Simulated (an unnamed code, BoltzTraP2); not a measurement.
# Band extrema and thermoelectric coefficients of H, part 3 of 3

Wanted: the gap, valleys, effective masses and constant-relaxation-time transport of H.

unnamed code; DFT PBEsol, scalar-relativistic, plane waves, PAW.

So far, gap on the ground-state mesh (eV): step 2 (a first look on a coarse mesh) 8.75; step 4 (relaxing the structure) 8.87; step 5 (relaxing the structure) 8.87; step 6 (tight relaxation) 8.97; step 8 (curvature at the band edges) 8.97. Also hole density-of-states mass at 300 K (m_e): step 9 (transport from the interpolated bands) 4.25.

## Step 10: BoltzTraP2 (continued)

Resolved: 1.6 or more steps of the interpolation mesh to the thermal or Fermi wavevector, and some 400 points in the thermal shell; interpolated between the rows of .condtens and .halltens to the stated doping; y agrees with x. Transport, by row:

```tsv
T (K)	doping (cm^-3, + holes)	mu - E_VBM (eV)	S x (uV/K)	S z (uV/K)	sigma/tau x (1/(Ω m s))	sigma/tau z (1/(Ω m s))	kappa_e/tau x (W/(m K s))	kappa_e/tau z (W/(m K s))	R_H xyz, B along z (cm³/C)	resolved by the mesh
300	-1.00e21	9.118	-69.5	-73.5	2.50e19	4.28e19	1.65e14	2.89e14	-0.00619	no
300	-3.00e20	9.031	-136.5	-137.7	7.69e18	1.29e19	4.73e13	8.06e13	-0.021	no
300	-1.00e20	8.984	-215.8	-217	2.58e18	4.31e18	1.52e13	2.58e13	-0.0633	no
300	-3.00e19	8.946	-312.6	-313.2	7.82e17	1.31e18	4.47e12	7.63e12	-0.21	no
300	-1.00e19	8.916	-405.2	-405.4	2.62e17	4.38e17	1.48e12	2.53e12	-0.628	no
300	-1.00e18	8.855	-602.6	-602.7	2.62e16	4.39e16	1.47e11	2.52e11	-6.26	no
300	1.00e18	0.1399	682.3	672.4	4.26e15	1.58e16	2.48e10	8.37e10	5.82	yes
300	1.00e19	0.08	484.4	474.4	4.26e16	1.58e17	2.50e11	8.40e11	0.581	yes
300	3.00e19	0.0508	390.7	380.6	1.28e17	4.74e17	7.52e11	2.52e12	0.193	yes
300	1.00e20	0.0168	289.9	279.6	4.25e17	1.57e18	2.53e12	8.46e12	0.0578	yes
300	3.00e20	-0.0196	202.7	191.8	1.28e18	4.62e18	7.83e12	2.59e13	0.019	yes
300	1.00e21	-0.0766	121.2	109.1	4.26e18	1.46e19	2.82e13	8.84e13	0.00529	yes
600	-1.00e21	9.102	-125.6	-132.8	2.42e19	4.25e19	2.91e14	5.44e14	-0.00624	yes
600	-3.00e20	8.998	-212.3	-217.8	7.47e18	1.28e19	8.43e13	1.54e14	-0.0209	yes
600	-1.00e20	8.928	-301.2	-306.1	2.51e18	4.28e18	2.77e13	5.04e13	-0.0628	yes
600	-3.00e19	8.861	-402.8	-407.4	7.56e17	1.29e18	8.24e12	1.50e13	-0.209	yes
600	-1.00e19	8.803	-496.8	-501.4	2.52e17	4.29e17	2.74e12	4.98e12	-0.628	yes
600	-1.00e18	8.683	-694.9	-699.4	2.52e16	4.29e16	2.73e11	4.95e11	-6.28	yes
600	1.00e18	0.3361	789.8	762.8	4.26e15	1.39e16	5.78e10	1.39e11	4.66	yes
600	1.00e19	0.2168	591.8	564.6	4.26e16	1.39e17	5.84e11	1.40e12	0.465	yes
600	3.00e19	0.1595	497.5	470.2	1.28e17	4.15e17	1.76e12	4.20e12	0.154	yes
600	1.00e20	0.0954	395.1	367.4	4.26e17	1.38e18	5.88e12	1.40e13	0.0459	yes
600	3.00e20	0.0335	303.9	275.5	1.28e18	4.07e18	1.79e13	4.21e13	0.0149	yes
600	1.00e21	-0.0457	211.9	180.8	4.27e18	1.29e19	6.19e13	1.40e14	0.00404	yes
900	-1.00e21	9.074	-166.6	-179.8	2.31e19	4.21e19	3.84e14	8.07e14	-0.00628	yes
900	-3.00e20	8.947	-260.5	-271.8	7.15e18	1.27e19	1.14e14	2.33e14	-0.0209	yes
900	-1.00e20	8.852	-352	-362.8	2.40e18	4.24e18	3.77e13	7.68e13	-0.0629	yes
900	-3.00e19	8.755	-454.7	-465.2	7.23e17	1.27e18	1.13e13	2.29e13	-0.21	yes
900	-1.00e19	8.668	-549	-559.4	2.41e17	4.25e17	3.76e12	7.62e12	-0.629	yes
900	-1.00e18	8.489	-747.2	-757.5	2.41e16	4.25e16	3.74e11	7.56e11	-6.29	yes
900	1.00e18	0.5594	864.8	819.9	4.25e15	1.17e16	8.60e10	1.65e11	2.87	yes
900	1.00e19	0.3807	666.7	621.7	4.25e16	1.16e17	8.66e11	1.65e12	0.286	yes
900	3.00e19	0.2952	572.2	527.2	1.28e17	3.49e17	2.60e12	4.96e12	0.0951	yes
900	1.00e20	0.2006	469.2	424	4.25e17	1.16e18	8.66e12	1.65e13	0.0281	yes
900	3.00e20	0.1119	376.6	331	1.28e18	3.43e18	2.60e13	4.93e13	0.009	yes
900	1.00e21	0.0071	279.7	232.8	4.25e18	1.10e19	8.61e13	1.61e14	0.00232	yes
```

Where its mesh resolves the carriers it lies within 2 µV/K of the own sums, in the mean over directions.

## Step 11: A request that does not fit, k-mesh 10×10×10

In this try the input is made faulty on purpose, to show what that does.

An input tried on the way.

This step: DFT PBEsol, scalar-relativistic, plane waves, PAW (unnamed code).

Contents of input.yaml:

```yaml
crystal:
  lattice:
    - [-1.7769716464, 1.7769716464, 2.2412544899]
    - [1.7769716464, -1.7769716464, 2.2412544899]
    - [1.7769716464, 1.7769716464, -2.2412544899]
  atoms:
    - { symbol: H, position: [0.9153142768, 0.9153142768, 0.0] }
    - { symbol: H, position: [0.0846857232, 0.0846857232, 0.0] }
kpoints:
  mp_grid: { grid: [10, 10, 10] }
hamiltonian:
  xc: pbesol
scf:
  occupations: { method: fermi_dirac, width: 0.05, conduction_electrons: -0.2 }
output:
  forces: true
  stress: true
  eigenvalues: true
```

Launch:

```console
$ dft run input.yaml --threads 2 --pin off --max-ram 5120MiB --backend cpu --events-out ev --progress --plain --runs-dir out
```

Numbers of over 12 decimals in the logs are rounded to 6 here.

Output:

```text
Error: invalid value for `scf.occupations.conduction_electrons`: must be finite and ≥ 0.01; got -0.2
```

Wall time 0.02 s (2 threads of Arm Neoverse N1, shared host); peak memory 0.24 GiB.

The program refused the input before any cycle.

The program's message: “Error: invalid value for `scf.occupations.conduction_electrons`: must be finite and ≥ 0.01; got -0.2”

The fault put into the input: a negative number of excited electrons.

## Step 12: Another input tried, k-mesh 10×10×10

In this try the input is made faulty on purpose, to show what that does.

Changes to input.yaml since step 11:

```diff
@@ -13,3 +13,3 @@
 scf:
-  occupations: { method: fermi_dirac, width: 0.05, conduction_electrons: -0.2 }
+  occupations: { method: fixed }
 output:
@@ -18 +18,2 @@
   eigenvalues: true
+  eigenstates: { kpoints: [[0, 0, 0]], nscf_kmesh: { grid: [4, 4, 4] } }
```

Output:

```text
Error: inconsistent input (output.eigenstates.nscf_kmesh, output.eigenstates.kpoints): are both given — the table is made on a mesh or at listed k-points; remove one
```

It took 0.03 s on 2 threads; peak memory 0.24 GiB.

The program refused the input before any cycle.

The program's message: “Error: inconsistent input (output.eigenstates.nscf_kmesh, output.eigenstates.kpoints): are both given — the table is made on a mesh or at listed k-points; remove one”

The fault put into the input: a mesh and a list of points at once; the table takes one of them.

## Step 13: Outcome

- gap: 8.973 eV, indirect
- valence-band maximum: M
- conduction-band minimum: N
- electron masses (mₑ): 0.528, 1.08, 1.44
- electron valleys: 4
- hole masses (mₑ): 1.58, 6.84, 6.84
- Seebeck coefficient at 300 K, n-type 1e19 cm⁻³ (x, y, z): -408, -408, -410 µV/K
- Seebeck coefficient at 300 K, p-type 1e19 cm⁻³ (x, y, z): 486, 486, 475 µV/K

In words: H has an indirect gap of 8.97 eV at this level, from M to N, with conductivity masses of 0.85 mₑ (from the curvature) for electrons and 3.2 mₑ for holes. The conduction valley is anisotropic: its heaviest mass is 2.7 times its lightest. At 1e20 cm⁻³ and 300 K the power factor over τ is larger for electrons, by a factor of 2.3; equal relaxation times are assumed, which favours heavy bands. BoltzTraP2 and the finer own interpolation differ by 0 µV/K in the median over 30 shared points, 2 at most. Between 1e17 and 1e18 cm⁻³ the Seebeck coefficient of holes falls by 198 µV/K, the (k/e) ln 10 = 198 µV/K a decade of a non-degenerate gas. Semilocal functionals usually give gaps that are too small, and light masses that are too light along with them.

[Launcher and loader lines and one remark on files are left out of these logs.]

[Logs are printed without paths, hosts, clocks, repeated set-up lines and the standing remarks that a program may print on its own settings, such as how far it seeks lower states.]

[Hosts, paths, dates, database ids (printed as entryN), source tags and the programs' standing remarks are cut or masked in the printed files.]
